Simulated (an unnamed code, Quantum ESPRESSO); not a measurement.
# Simulated XPS, UPS and emission spectra of InPd, part 3 of 6

What would valence photoemission of InPd look like, and what sets its shape?

The unnamed code and Quantum ESPRESSO 7.5; DFT, PBEsol, plane-wave PAW, default files, scalar-relativistic (the session's first sound run).

So far. Step 2 (Self-consistent run, DOS and bands): At the Fermi level the DOS is 0.75 states/eV a cell, and on the broadened curves In 5p holds 44 % of the total there. Step 4 (With LDA): Of the bands kept, 2 cross the Fermi level on this path.

## Step 5: Quantum ESPRESSO: self-consistent run

This step: DFT, PBEsol, plane waves, ultrasoft GBRV pseudopotentials, scalar-relativistic (Quantum ESPRESSO 7.5).

The main run's cell is run in Quantum ESPRESSO, with other potentials, to see which digits hang on the program.

File scf.in:

```
&control
  calculation = 'scf'
  prefix = 'pes'
  outdir = './tmp'
  pseudo_dir = './pp'
  tprnfor = .true.
  tstress = .true.
/
&system
  ibrav = 0
  nat = 2
  ntyp = 2
  ecutwfc = 40.0
  ecutrho = 200.0
  occupations = 'smearing'
  nbnd = 23
  smearing = 'fd'
  degauss = 0.00367
/
&electrons
  conv_thr = 2e-09
  mixing_beta = 0.5
  electron_maxstep = 120
/
ATOMIC_SPECIES
In 114.8180 in_pbesol_v1.4.uspp.F.UPF
Pd 106.4200 pd_pbesol_v1.4.uspp.F.UPF
CELL_PARAMETERS angstrom
 3.271884780 0.000000000 0.000000000
 0.000000000 3.271884780 0.000000000
 0.000000000 0.000000000 3.271884780
ATOMIC_POSITIONS crystal
In 0.000000000 0.000000000 0.000000000
Pd 0.500000000 0.500000000 0.500000000
K_POINTS automatic
12 12 12 0 0 0
```

Run with:

```console
> OMP_NUM_THREADS=1 mpirun -n 4 pw.x -nk 4 -in scf.in > scf.out
```

What it wrote:

```text
Program PWSCF v.7.5 starts

     This program is part of the open-source Quantum ESPRESSO suite
     for quantum simulation of materials; please cite
         "P. Giannozzi et al., J. Phys.:Condens. Matter 21 395502 (2009);
         "P. Giannozzi et al., J. Phys.:Condens. Matter 29 465901 (2017);
         "P. Giannozzi et al., J. Chem. Phys. 152 154105 (2020);
          URL
     in publications or presentations arising from this work. More details at

     Parallel version (MPI & OpenMP), running on       4 processor cores
     Number of MPI processes:                 4
     Threads/MPI process:                     1

     MPI processes distributed on     1 nodes
     274966 MiB available memory on the printing compute node when the environment starts

     Current dimensions of program PWSCF are:
     Max number of different atomic species (ntypx) = 10
     Max number of k-points (npk) =  40000
     Max angular momentum in pseudopotentials (lmaxx) =  4
     Message from routine setup:
     using ibrav=0 with symmetry is DISCOURAGED, use correct ibrav instead

     K-points division:     npool     =       4
     Subspace diagonalization in iterative solution of the eigenvalue problem:
     a serial algorithm will be used

     G-vector sticks info
     --------------------
     sticks:   dense  smooth     PW     G-vecs:    dense   smooth      PW
     Sum         601     489    161                11123     8121    1503

     Using Slab Decomposition

     bravais-lattice index     =            0
     lattice parameter (alat)  =       6.1830  a.u.
     unit-cell volume          =     236.3690 (a.u.)^3
     number of atoms/cell      =            2
     number of atomic types    =            2
     number of electrons       =        29.00
     number of Kohn-Sham states=           23
     kinetic-energy cutoff     =      40.0000  Ry
     charge density cutoff     =     200.0000  Ry
     scf convergence threshold =      2.0E-09
     mixing beta               =       0.5000
     number of iterations used =            8  plain     mixing
     Exchange-correlation= SLA  PW   PSX  PSC
                           (   1   4  10   8   0   0   0)

     celldm(1)=   6.182966  celldm(2)=   0.000000  celldm(3)=   0.000000
     celldm(4)=   0.000000  celldm(5)=   0.000000  celldm(6)=   0.000000

     crystal axes: (cart. coord. in units of alat)
               a(1) = (   1.000000   0.000000   0.000000 )
               a(2) = (   0.000000   1.000000   0.000000 )
               a(3) = (   0.000000   0.000000   1.000000 )

     reciprocal axes: (cart. coord. in units 2 pi/alat)
               b(1) = (  1.000000  0.000000  0.000000 )
               b(2) = (  0.000000  1.000000  0.000000 )
               b(3) = (  0.000000  0.000000  1.000000 )

     PseudoPot. # 1 for In read from file:
     ./pp/in_pbesol_v1.4.uspp.F.UPF
     Pseudo is Ultrasoft + core correction, Zval = 13.0
     Generated by new atomic code, or converted to UPF format
     Using radial grid of  889 points,  6 beta functions with:
                l(1) =   0
                l(2) =   0
                l(3) =   1
                l(4) =   1
                l(5) =   2
                l(6) =   2
     Q(r) pseudized with  6 coefficients,  rinner =    1.400   1.400   1.400
                                                       1.400   1.400

     PseudoPot. # 2 for Pd read from file:
     ./pp/pd_pbesol_v1.4.uspp.F.UPF
     Pseudo is Ultrasoft + core correction, Zval = 16.0
     Generated by new atomic code, or converted to UPF format
     Using radial grid of  887 points,  6 beta functions with:
                l(1) =   0
                l(2) =   0
                l(3) =   1
                l(4) =   1
                l(5) =   2
                l(6) =   2
     Q(r) pseudized with  8 coefficients,  rinner =    1.130   1.130   1.130
                                                       1.130   1.130

     atomic species   valence    mass     pseudopotential
     In               13.00   114.81800     In( 1.00)
     Pd               16.00   106.42000     Pd( 1.00)

     48 Sym. Ops., with inversion, found

   Cartesian axes

     site n.     atom                  positions (alat units)
         1        In     tau(   1) = (   0.0000000   0.0000000   0.0000000  )
         2        Pd     tau(   2) = (   0.5000000   0.5000000   0.5000000  )

     number of k points=    84  Fermi-Dirac smearing, width (Ry)=  0.0037
                       cart. coord. in units 2pi/alat
        k(    1) = (   0.0000000   0.0000000   0.0000000), wk =   0.0011574
        k(    2) = (   0.0000000   0.0000000   0.0833333), wk =   0.0069444
        k(    3) = (   0.0000000   0.0000000   0.1666667), wk =   0.0069444
        k(    4) = (   0.0000000   0.0000000   0.2500000), wk =   0.0069444
        k(    5) = (   0.0000000   0.0000000   0.3333333), wk =   0.0069444
        k(    6) = (   0.0000000   0.0000000   0.4166667), wk =   0.0069444
        k(    7) = (   0.0000000   0.0000000  -0.5000000), wk =   0.0034722
        k(    8) = (   0.0000000   0.0833333   0.0833333), wk =   0.0138889
        k(    9) = (   0.0000000   0.0833333   0.1666667), wk =   0.0277778
        k(   10) = (   0.0000000   0.0833333   0.2500000), wk =   0.0277778
        k(   11) = (   0.0000000   0.0833333   0.3333333), wk =   0.0277778
        k(   12) = (   0.0000000   0.0833333   0.4166667), wk =   0.0277778
        k(   13) = (   0.0000000   0.0833333  -0.5000000), wk =   0.0138889
        k(   14) = (   0.0000000   0.1666667   0.1666667), wk =   0.0138889
        k(   15) = (   0.0000000   0.1666667   0.2500000), wk =   0.0277778
        k(   16) = (   0.0000000   0.1666667   0.3333333), wk =   0.0277778
[...]
k(   77) = (   0.3333333   0.3333333  -0.5000000), wk =   0.0138889
        k(   78) = (   0.3333333   0.4166667   0.4166667), wk =   0.0277778
        k(   79) = (   0.3333333   0.4166667  -0.5000000), wk =   0.0277778
        k(   80) = (   0.3333333  -0.5000000  -0.5000000), wk =   0.0069444
        k(   81) = (   0.4166667   0.4166667   0.4166667), wk =   0.0092593
        k(   82) = (   0.4166667   0.4166667  -0.5000000), wk =   0.0138889
        k(   83) = (   0.4166667  -0.5000000  -0.5000000), wk =   0.0069444
        k(   84) = (  -0.5000000  -0.5000000  -0.5000000), wk =   0.0011574

     Dense  grid:    11123 G-vectors     FFT dimensions: (  27,  27,  27)

     Smooth grid:     8121 G-vectors     FFT dimensions: (  25,  25,  25)

[...]
8.6799  10.9398  12.3177  12.9114  12.9114  13.7787  15.1090  24.6104
    24.6104  26.2059  26.6232  28.0029  28.0029  28.4313  30.0761

          k = 0.0000 0.0000-0.5000 (  1020 PWs)   bands (ev):

   -34.1645 -34.1301 -34.1301   1.3094   1.5563   1.5563   1.6028   1.6968
     9.5147  10.0809  12.3178  12.8570  12.8570  13.7731  15.0075  25.6316
    25.6316  26.1590  26.8852  26.8852  27.0302  27.6800  29.9911

          k = 0.0000 0.0833 0.0833 (  1003 PWs)   bands (ev):

   -34.1345 -34.1344 -34.1321   1.2678   1.2884   1.6483   1.6541   1.6626
     6.2275  12.3253  12.3476  13.6831  13.7172  13.8253  19.7069  19.7646
    20.7324  26.1593  27.2352  27.4540  31.0031  31.6205  32.1984

          k = 0.0000 0.0833 0.1667 (  1003 PWs)   bands (ev):

[...]
21.3336  26.2835  27.3242  29.2738  30.6300  31.0193  31.8134

          k = 0.0000 0.0833 0.2500 (  1007 PWs)   bands (ev):

[...]
22.2463  26.2822  27.3306  29.3413  30.8236  31.0511  31.2236

          k = 0.0000 0.0833 0.3333 (  1011 PWs)   bands (ev):

[...]
23.3905  26.2204  27.4009  28.0127  29.6690  30.0833  30.9924

          k = 0.0000 0.0833 0.4167 (  1013 PWs)   bands (ev):

[...]
24.6769  25.8976  26.7920  27.9022  28.0835  29.3188  30.9393

          k = 0.0000 0.0833-0.5000 (  1010 PWs)   bands (ev):

[...]
25.3111  25.6319  26.5512  27.0241  28.4689  28.5824  30.6748

          k = 0.0000 0.1667 0.1667 (  1015 PWs)   bands (ev):

[...]
21.8609  26.2952  28.9598  29.0850  29.8264  31.0289  31.4027

          k = 0.0000 0.1667 0.2500 (  1010 PWs)   bands (ev):

[...]
22.6751  26.1195  27.6749  29.3588  30.6726  30.9853  31.4360

          k = 0.0000 0.1667 0.3333 (  1010 PWs)   bands (ev):

[...]
23.7075  25.3891  26.8954  29.1812  29.8255  30.3184  30.9968

          k = 0.0000 0.1667 0.4167 (  1012 PWs)   bands (ev):

[...]
k = 0.0000 0.1667-0.5000 (  1010 PWs)   bands (ev):

[...]
k = 0.0000 0.2500 0.2500 (  1007 PWs)   bands (ev):

[...]
k = 0.0000 0.2500-0.5000 (   992 PWs)   bands (ev):

[...]
k = 0.0000 0.3333-0.5000 (  1020 PWs)   bands (ev):

[...]
k = 0.0000 0.4167-0.5000 (  1016 PWs)   bands (ev):

[...]
k = 0.0000-0.5000-0.5000 (  1024 PWs)   bands (ev):

[...]
k = 0.0833 0.0833-0.5000 (  1010 PWs)   bands (ev):

[...]
k = 0.0833 0.1667-0.5000 (  1008 PWs)   bands (ev):

[...]
k = 0.0833 0.2500-0.5000 (  1010 PWs)   bands (ev):

[...]
k = 0.0833 0.3333-0.5000 (  1014 PWs)   bands (ev):

[...]
k = 0.0833 0.4167-0.5000 (  1012 PWs)   bands (ev):

[...]
k = 0.0833-0.5000-0.5000 (  1016 PWs)   bands (ev):

[...]
k = 0.1667 0.1667-0.5000 (  1006 PWs)   bands (ev):

[...]
k = 0.1667 0.2500-0.5000 (  1008 PWs)   bands (ev):

[...]
k = 0.1667 0.3333-0.5000 (  1016 PWs)   bands (ev):

[...]
k = 0.1667 0.4167-0.5000 (  1014 PWs)   bands (ev):

[...]
k = 0.1667-0.5000-0.5000 (  1016 PWs)   bands (ev):

[...]
k = 0.2500 0.2500 0.4167 (  1008 PWs)   bands (ev):

[...]
k = 0.2500 0.2500-0.5000 (  1010 PWs)   bands (ev):

[...]
k = 0.2500 0.3333 0.3333 (  1006 PWs)   bands (ev):

[...]
k = 0.2500 0.3333 0.4167 (  1005 PWs)   bands (ev):

[...]
k = 0.2500 0.3333-0.5000 (  1002 PWs)   bands (ev):

[...]
k = 0.2500 0.4167 0.4167 (  1003 PWs)   bands (ev):

[...]
k = 0.2500 0.4167-0.5000 (  1010 PWs)   bands (ev):

[...]
k = 0.2500-0.5000-0.5000 (  1016 PWs)   bands (ev):

[...]
k = 0.3333 0.3333 0.3333 (  1009 PWs)   bands (ev):

[...]
k = 0.3333 0.3333 0.4167 (  1013 PWs)   bands (ev):

[...]
k = 0.3333 0.3333-0.5000 (  1008 PWs)   bands (ev):

[...]
20.9551  21.3691  21.5662  24.8238  26.3453  30.9763  36.0587

          k = 0.3333 0.4167 0.4167 (  1011 PWs)   bands (ev):

[...]
19.8987  21.1695  22.8006  23.3197  25.6838  30.9773  36.8004

          k = 0.3333 0.4167-0.5000 (  1016 PWs)   bands (ev):

[...]
19.9507  21.0395  22.3360  23.6735  24.8898  30.9777  37.3638

          k = 0.3333-0.5000-0.5000 (  1016 PWs)   bands (ev):

[...]
19.1060  21.2781  23.1104  23.1104  23.9035  30.9781  38.1062

          k = 0.4167 0.4167 0.4167 (  1016 PWs)   bands (ev):

   -34.1568 -34.1568 -34.1568   1.3899   1.4074   1.4074   1.8334   1.8334
    10.8740  11.4358  11.4358  14.2496  14.2496  16.2808  17.4895  19.1412
    19.1412  21.5361  21.8742  21.8742  24.2818  30.9789  38.6360

          k = 0.4167 0.4167-0.5000 (  1016 PWs)   bands (ev):

   -34.1589 -34.1566 -34.1566   1.3857   1.3987   1.4064   1.8340   1.8627
    10.9993  11.3709  11.3728  14.2577  14.3892  16.3103  17.9870  18.4964
    20.3220  20.6145  21.2123  22.3945  23.4119  30.9793  39.1130

          k = 0.4167-0.5000-0.5000 (  1016 PWs)   bands (ev):

   -34.1587 -34.1587 -34.1565   1.3829   1.3975   1.3975   1.8487   1.8782
    11.1139  11.3131  11.3131  14.3260  14.4757  16.1906  18.8328  18.8328
    19.5597  20.6956  21.6645  21.6645  22.4336  30.9798  40.1315

          k =-0.5000-0.5000-0.5000 (   968 PWs)   bands (ev):

   -34.1585 -34.1585 -34.1585   1.3897   1.3897   1.3897   1.8794   1.8794
    11.2455  11.2455  11.2455  14.4785  14.4785  16.0086  19.9186  19.9186
    19.9186  20.5093  20.5093  20.5093  21.7102  30.9814  41.5552

     the Fermi energy is    16.1383 ev

!    total energy              =    -331.90289230 Ry
     estimated scf accuracy    <          5.0E-11 Ry
     smearing contrib. (-TS)   =      -0.00044316 Ry
     internal energy E=F+TS    =    -331.90244914 Ry

     The total energy is F=E-TS. E is the sum of the following terms:
     one-electron contribution =     -79.81902631 Ry
     hartree contribution      =      65.59102306 Ry
     xc contribution           =     -68.69090686 Ry
     ewald contribution        =    -248.98353903 Ry

     convergence has been achieved in  11 iterations

     negative rho (up, down):  8.065E-02 0.000E+00

     Forces acting on atoms (cartesian axes, Ry/au):

     atom    1 type  1   force =     0.00000000    0.00000000    0.00000000
     atom    2 type  2   force =     0.00000000    0.00000000    0.00000000

     Total force =     0.000000     Total SCF correction =     0.000000

     Computing stress (Cartesian axis) and pressure

     negative rho (up, down):  8.065E-02 0.000E+00
          total   stress  (Ry/bohr**3)                   (kbar)     P=      -39.55
  -0.00026886   0.00000000   0.00000000          -39.55        0.00        0.00
   0.00000000  -0.00026886   0.00000000            0.00      -39.55        0.00
   0.00000000   0.00000000  -0.00026886            0.00        0.00      -39.55

     XML data file, charge density, pseudopotentials, collected wavefunctions

     Called by init_run:

     Called by electrons:

     Called by c_bands:

     Called by *egterg:

     Called by h_psi:

     General routines

     Parallel routines

=------------------------------------------------------------------------------=
   JOB DONE.
=------------------------------------------------------------------------------=
```

This step gave:

```
free energy  : -4515.7689 eV
Fermi energy : 16.14 eV
pressure     : -3.955 GPa
```

The run ends at a pressure of -3.95 GPa.

(Continued in part 4 of 6.)

[Logs are printed without paths, hosts, clocks, repeated set-up lines and the standing remarks that a program may print on its own settings, such as how far it seeks lower states.]

[Hosts, paths, dates, database ids (printed as entryN), source tags and the programs' standing remarks are cut or masked in the printed files.]

[Maps of the electrostatic potential energy from the unnamed code leave out the sawtooth potential of an applied field or a dipole correction, so their vacuum need not be flat; work functions include it.]

[Peak lists hold at most the 14 tallest peaks of each spectrum; further lines can be left out.]
